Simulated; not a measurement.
# WO3 (Pmma): what size, symmetry and threads cost in G0W0

Wanted: scaling of time and memory of G0W0 for WO3 (Pmma), at one physical accuracy.

Program: an electronic-structure code. Level of theory: G0W0 on LDA, plane waves, PAW. Results are calculated unless marked as measured.

Report form: the programs' logs are mostly left out.

## (1) Set-up

It takes space group Pmma (No. 51, orthorhombic). The conventional cell has a = 7.720 Å, b = 3.860 Å, c = 3.867 Å, α = 90.00°, β = 90.00°, γ = 90.00°. Nearest to W lie 6 O at 1.78 to 2.09 Å. Nearest to O lie 2 W at 1.94 Å. Nearest to O lie 2 W at 1.78 to 2.09 Å. Nearest to O lie 2 W at 1.94 Å. Farther neighbours and most contacts between anions are not listed.

Structure file:

```cif
data_structure
_symmetry_space_group_name_H-M 'Pmma'
_symmetry_Int_Tables_number 51
_cell_length_a 7.7203
_cell_length_b 3.8597
_cell_length_c 3.8668
_cell_angle_alpha 90.000
_cell_angle_beta 90.000
_cell_angle_gamma 90.000
_cell_volume 115.22
loop_
_atom_site_label
_atom_site_type_symbol
_atom_site_symmetry_multiplicity
_atom_site_Wyckoff_symbol
_atom_site_fract_x
_atom_site_fract_y
_atom_site_fract_z
_atom_site_occupancy
W1 W 2 e 0.75000 0.00000 0.04262 1
O1 O 2 f 0.25000 0.50000 0.99514 1
O2 O 2 e 0.75000 0.00000 0.50186 1
O3 O 2 a 0.50000 0.00000 0.00000 1
```

The cell is the Materials Project's (PBE, PBE+U or r2SCAN) relaxed one; the ions were relaxed with LDA. Spin-orbit coupling is left out unless a step names it. The default PAW set here is soft_2. Its files were made with PBE.

## (2) 8 atoms (1×1×1 cells), 2×4×4 mesh

Now the one-shot GW correction: screening in the RPA, then the self-energy of the levels asked for.

Input file input.yaml:

```yaml
crystal:
  lattice:
    - [7.720252, 0.0, 0.0]
    - [0.0, 3.85969, 0.0]
    - [0.0, 0.0, 3.866772]
  atoms:
    - { symbol: W, position: [0.75, 0.0, 0.0426220729] }
    - { symbol: W, position: [0.25, 0.0, 0.9573779271] }
    - { symbol: O, position: [0.25, 0.5, -0.0048580138] }
    - { symbol: O, position: [0.75, 0.5, 1.0048580138] }
    - { symbol: O, position: [0.75, 0.0, 0.5018590851] }
    - { symbol: O, position: [0.25, 0.0, 0.4981409149] }
    - { symbol: O, position: [0.5, 0.0, 0.0] }
    - { symbol: O, position: [0.0, 0.0, 0.0] }
kpoints:
  mp_grid: { grid: [2, 4, 4] }
hamiltonian:
  xc: lda
scf:
  occupations: { method: fixed }
gw:
  n_empty_bands: 121
  ecut_chi: 60.0
  qp_bands: [v1, c1]
  qp_kpoints: band_edges
  screening: { model: contour_deformation }
```

Launch:

```
$ dft run input.yaml --threads 16 --pin off --max-ram 36864MiB --backend cpu --events-out ev --progress --plain --runs-dir out
```

It took 13 s on 16 threads of Arm Neoverse V1, shared host; peak memory 1.3 GiB; 2.6 min of CPU time.

Numbers from this step:

```yaml
bands_summed: 153
rpa_eps_infinity_on_this_mesh_eigenvalues: 6.202, 12.88, 14.83
plane_waves_in_the_screening_matrix: 117
q_points_in_the_mesh: 32
g0w0_gap_on_the_mesh: 1.245 eV
k_of_the_valence_top: 0, -0.5, -0.5
k_of_the_conduction_bottom: 0, 0, 0
starting_gap_on_the_mesh: 0.4296 eV
z_at_the_valence_top: 0.6833
z_at_the_conduction_bottom: 0.7554
least_direct_g0w0_gap_on_the_computed_points: 1.581 eV
```

The gap on the mesh goes from 0.43 eV to 1.24 eV, a correction of +0.82 eV. Between the two edge states, bare exchange in place of the xc potential would open the gap by 9.79 eV, and correlation takes back 8.97 eV.

## (3) No symmetry, 2×4×4 mesh

input.yaml, as its differences from that of step 2:

```diff
@@ -14,2 +14,3 @@
     - { symbol: O, position: [0.0, 0.0, 0.0] }
+  symmetry: { detect: false }
 kpoints:
```

Elapsed: 23 s, on 16 threads; peak memory 2.1 GiB; 4.8 min of CPU time.

This step gave:

| Property | Result |
| --- | --- |
| bands summed | 153 |
| RPA ε∞ on this mesh (eigenvalues) | 6.202, 12.88, 14.83 |
| plane waves in the screening matrix | 117 |
| G0W0 gap on the mesh | 1.245 eV |
| k of the valence top | 0, -0.5, -0.5 |
| k of the conduction bottom | 0, 0, 0 |
| starting gap on the mesh | 0.4296 eV |
| least direct G0W0 gap on the computed points | 1.581 eV |

Against the run with 2×4×4 mesh, 121 empty bands, screening to 60 eV, the gap moves by +0.000 eV.

## (4) 1 thread, 2×4×4 mesh

input.yaml, as its differences from that of step 3:

```diff
@@ -14,3 +14,2 @@
     - { symbol: O, position: [0.0, 0.0, 0.0] }
-  symmetry: { detect: false }
 kpoints:
```

Launch:

```
$ dft run input.yaml --threads 1 --pin off --max-ram 36864MiB --backend cpu --events-out ev --progress --plain --runs-dir out
```

It took 2 min on 1 thread; peak memory 0.46 GiB.

This step gave:

- bands summed: 153
- RPA ε∞ on this mesh (eigenvalues): 6.202, 12.88, 14.83
- plane waves in the screening matrix: 117
- G0W0 gap on the mesh: 1.245 eV
- k of the valence top: 0, -0.5, -0.5
- k of the conduction bottom: 0, 0, 0
- starting gap on the mesh: 0.4296 eV
- least direct G0W0 gap on the computed points: 1.581 eV

Against the run with 2×4×4 mesh, 121 empty bands, screening to 60 eV, the gap moves by +0.000 eV.

## (5) 2 threads, 2×4×4 mesh

input.yaml is that of step 4.

Launch:

```
$ dft run input.yaml --threads 2 --pin off --max-ram 36864MiB --backend cpu --events-out ev --progress --plain --runs-dir out
```

It took 62 s on 2 threads; peak memory 0.48 GiB.

(Unchanged from step 3.)

Against the run with 2×4×4 mesh, 121 empty bands, screening to 60 eV, the gap moves by +0.000 eV.

## (6) 4 threads, 2×4×4 mesh

input.yaml is that of step 5.

Launch:

```
$ dft run input.yaml --threads 4 --pin off --max-ram 36864MiB --backend cpu --events-out ev --progress --plain --runs-dir out
```

Wall time 32 s (4 threads); peak memory 0.6 GiB.

(Unchanged from step 3.)

Against the run with 2×4×4 mesh, 121 empty bands, screening to 60 eV, the gap moves by +0.000 eV.

## (7) 8 threads, 2×4×4 mesh

input.yaml is that of step 6.

Launch:

```
$ dft run input.yaml --threads 8 --pin off --max-ram 36864MiB --backend cpu --events-out ev --progress --plain --runs-dir out
```

Elapsed: 20 s, on 8 threads; peak memory 0.85 GiB; 2.3 min of CPU time.

(Unchanged from step 3.)

Against the run with 2×4×4 mesh, 121 empty bands, screening to 60 eV, the gap moves by +0.000 eV.

## (8) 16 atoms (1×2×1 cells), 2×2×4 mesh

Input file input.yaml:

```yaml
crystal:
  lattice:
    - [7.720252, 0.0, 0.0]
    - [0.0, 7.71938, 0.0]
    - [0.0, 0.0, 3.866772]
  atoms:
    - { symbol: W, position: [0.75, 0.0, 0.0426220729] }
    - { symbol: W, position: [0.25, 0.0, 0.9573779271] }
    - { symbol: O, position: [0.25, 0.25, -0.0048580138] }
    - { symbol: O, position: [0.75, 0.25, 1.0048580138] }
    - { symbol: O, position: [0.75, 0.0, 0.5018590851] }
    - { symbol: O, position: [0.25, 0.0, 0.4981409149] }
    - { symbol: O, position: [0.5, 0.0, 0.0] }
    - { symbol: O, position: [0.0, 0.0, 0.0] }
    - { symbol: W, position: [0.75, 0.5, 0.0426220729] }
    - { symbol: W, position: [0.25, 0.5, 0.9573779271] }
    - { symbol: O, position: [0.25, 0.75, -0.0048580138] }
    - { symbol: O, position: [0.75, 0.75, 1.0048580138] }
    - { symbol: O, position: [0.75, 0.5, 0.5018590851] }
    - { symbol: O, position: [0.25, 0.5, 0.4981409149] }
    - { symbol: O, position: [0.5, 0.5, 0.0] }
    - { symbol: O, position: [0.0, 0.5, 0.0] }
kpoints:
  mp_grid: { grid: [2, 2, 4] }
hamiltonian:
  xc: lda
scf:
  occupations: { method: fixed }
gw:
  n_empty_bands: 242
  ecut_chi: 60.0
  qp_bands: [v1, c1]
  qp_kpoints: band_edges
  screening: { model: contour_deformation }
```

Launch:

```
$ dft run input.yaml --threads 16 --pin off --max-ram 36864MiB --backend cpu --events-out ev --progress --plain --runs-dir out
```

The job ended after 44 s (16 threads; peak memory 3.4 GiB; 11 min of CPU time).

Numbers from this step:

| Property | Result |
| --- | --- |
| bands summed | 306 |
| RPA ε∞ on this mesh (eigenvalues) | 6.202, 12.88, 14.83 |
| plane waves in the screening matrix | 233 |
| G0W0 gap on the mesh | 1.244 eV |
| k of the valence top | 0, 0, -0.5 |
| k of the conduction bottom | 0, 0, 0 |
| starting gap on the mesh | 0.4296 eV |
| least direct G0W0 gap on the computed points | 1.257 eV |

The gap on the mesh goes from 0.43 eV to 1.24 eV, a correction of +0.81 eV. Between the two edge states, bare exchange in place of the xc potential would open the gap by 9.79 eV, and correlation takes back 8.97 eV.

## (9) 32 atoms (1×2×2 cells), 2×2×2 mesh

Input file input.yaml:

```yaml
crystal:
  lattice:
    - [7.720252, 0.0, 0.0]
    - [0.0, 7.71938, 0.0]
    - [0.0, 0.0, 7.733544]
  atoms:
    - { symbol: W, position: [0.75, 0.0, 0.0213110364] }
    - { symbol: W, position: [0.25, 0.0, 0.4786889636] }
    - { symbol: O, position: [0.25, 0.25, -0.0024290069] }
    - { symbol: O, position: [0.75, 0.25, 0.5024290069] }
    - { symbol: O, position: [0.75, 0.0, 0.2509295426] }
    - { symbol: O, position: [0.25, 0.0, 0.2490704574] }
    - { symbol: O, position: [0.5, 0.0, 0.0] }
    - { symbol: O, position: [0.0, 0.0, 0.0] }
[... 20 atom lines left out ...]
    - { symbol: O, position: [0.75, 0.5, 0.7509295426] }
    - { symbol: O, position: [0.25, 0.5, 0.7490704574] }
    - { symbol: O, position: [0.5, 0.5, 0.5] }
    - { symbol: O, position: [0.0, 0.5, 0.5] }
kpoints:
  mp_grid: { grid: [2, 2, 2] }
hamiltonian:
  xc: lda
scf:
  occupations: { method: fixed }
gw:
  n_empty_bands: 484
  ecut_chi: 60.0
  qp_bands: [v1, c1]
  qp_kpoints: band_edges
  screening: { model: contour_deformation }
```

Run time: 3.4 min. Hardware: 16 threads; peak memory 8.6 GiB.

Numbers from this step:

```
bands summed                                 : 612
RPA ε∞ on this mesh (eigenvalues)            : 6.202, 12.88, 14.83
plane waves in the screening matrix          : 461
G0W0 gap on the mesh                         : 1.244 eV
k of the valence top                         : 0, 0, 0
k of the conduction bottom                   : 0, 0, 0
starting gap on the mesh                     : 0.4296 eV
least direct G0W0 gap on the computed points : 1.244 eV
```

The gap on the mesh goes from 0.43 eV to 1.24 eV, a correction of +0.81 eV. Between the two edge states, bare exchange in place of the xc potential would open the gap by 9.79 eV, and correlation takes back 8.97 eV.

## (10) 64 atoms (2×2×2 cells), 1×2×2 mesh

Input file input.yaml:

```yaml
crystal:
  lattice:
    - [15.440504, 0.0, 0.0]
    - [0.0, 7.71938, 0.0]
    - [0.0, 0.0, 7.733544]
  atoms:
    - { symbol: W, position: [0.375, 0.0, 0.0213110364] }
    - { symbol: W, position: [0.125, 0.0, 0.4786889636] }
    - { symbol: O, position: [0.125, 0.25, -0.0024290069] }
    - { symbol: O, position: [0.375, 0.25, 0.5024290069] }
    - { symbol: O, position: [0.375, 0.0, 0.2509295426] }
    - { symbol: O, position: [0.125, 0.0, 0.2490704574] }
    - { symbol: O, position: [0.25, 0.0, 0.0] }
    - { symbol: O, position: [0.0, 0.0, 0.0] }
[... 52 atom lines left out ...]
    - { symbol: O, position: [0.875, 0.5, 0.7509295426] }
    - { symbol: O, position: [0.625, 0.5, 0.7490704574] }
    - { symbol: O, position: [0.75, 0.5, 0.5] }
    - { symbol: O, position: [0.5, 0.5, 0.5] }
kpoints:
  mp_grid: { grid: [1, 2, 2] }
hamiltonian:
  xc: lda
scf:
  occupations: { method: fixed }
gw:
  n_empty_bands: 968
  ecut_chi: 60.0
  qp_bands: [v1, c1]
  qp_kpoints: band_edges
  screening: { model: contour_deformation }
```

Run time: 9 min. Hardware: 16 threads; peak memory 21 GiB.

Numbers from this step:

* bands summed: 1224
* RPA ε∞ on this mesh (eigenvalues): 6.202, 12.88, 14.83
* plane waves in the screening matrix: 943
* G0W0 gap on the mesh: 1.245 eV
* k of the valence top: 0, 0, 0
* k of the conduction bottom: 0, 0, 0
* starting gap on the mesh: 0.4296 eV
* least direct G0W0 gap on the computed points: 1.245 eV

The gap on the mesh goes from 0.43 eV to 1.24 eV, a correction of +0.82 eV. Between the two edge states, bare exchange in place of the xc potential would open the gap by 9.79 eV, and correlation takes back 8.97 eV.

## (11) The runs together

A supercell on the folded mesh samples the same points as the primitive cell, so the gap should stay. Times are wall times on shared hardware, named with each run.

```
                   run   mesh  irreducible k  bands  screening plane waves  threads  gap (eV)     time  CPU time  host memory (GiB)
 8 atoms (1×1×1 cells)  2×4×4             18    153                    117       16     1.245     13 s   2.6 min                1.3
           no symmetry  2×4×4             20    153                    117       16     1.245     23 s   4.8 min                2.1
              1 thread  2×4×4             18    153                    117        1     1.245    2 min     2 min               0.46
             2 threads  2×4×4             18    153                    117        2     1.245     62 s     2 min               0.48
             4 threads  2×4×4             18    153                    117        4     1.245     32 s     2 min               0.60
             8 threads  2×4×4             18    153                    117        8     1.245     20 s   2.3 min               0.85
16 atoms (1×2×1 cells)  2×2×4             12    306                    233       16     1.244     44 s    11 min                3.4
32 atoms (1×2×2 cells)  2×2×2              8    612                    461       16     1.244  3.4 min    47 min                8.6
64 atoms (2×2×2 cells)  1×2×2              4   1224                    943       16     1.245    9 min     2.2 h                 21
```

## (12) Summary of results

| Item | Value |
| --- | --- |
| 8 atoms (1×1×1 cells) | 13 s, gap 1.24 eV |
| no symmetry | 23 s, gap 1.24 eV |
| 1 thread | 2 min, gap 1.24 eV |
| 2 threads | 62 s, gap 1.24 eV |
| 4 threads | 32 s, gap 1.24 eV |
| 8 threads | 20 s, gap 1.24 eV |
| 16 atoms (1×2×1 cells) | 44 s, gap 1.24 eV |
| 32 atoms (1×2×2 cells) | 3.4 min, gap 1.24 eV |
| 64 atoms (2×2×2 cells) | 9 min, gap 1.24 eV |

From 8 to 64 atoms the gap stays within 0.000 eV, while the time grows 42-fold. Over the last step it grows as about the power 1.4 of the size; fewer k points offset part of the fourth-power cost of the screening. Without symmetry the mesh holds 20 points in place of 18, the time changes by less than twofold and the gap changes by +0.000 eV. Going from 1 to 16 threads speeds the run 9.1-fold, an efficiency of about 57 %. The host was shared, so single times are good to a factor of about two.

[Paths, hosts, dates, memory and timing lines, banners, echoed tables and standing remarks are left out of the program output.]

[Logs are printed without paths, hosts, clocks, repeated set-up lines and the standing remarks that a program may print on its own settings, such as how far it seeks lower states.]

[Runs of the session that timed out or met a known fault of the program may be left out.]

[Cells called generated may have been cut or substituted from an entry of the Crystallography Open Database or the Materials Project.]

[Hosts, paths, dates, database ids (printed as entryN), source tags and the programs' standing remarks are cut or masked in the printed files.]
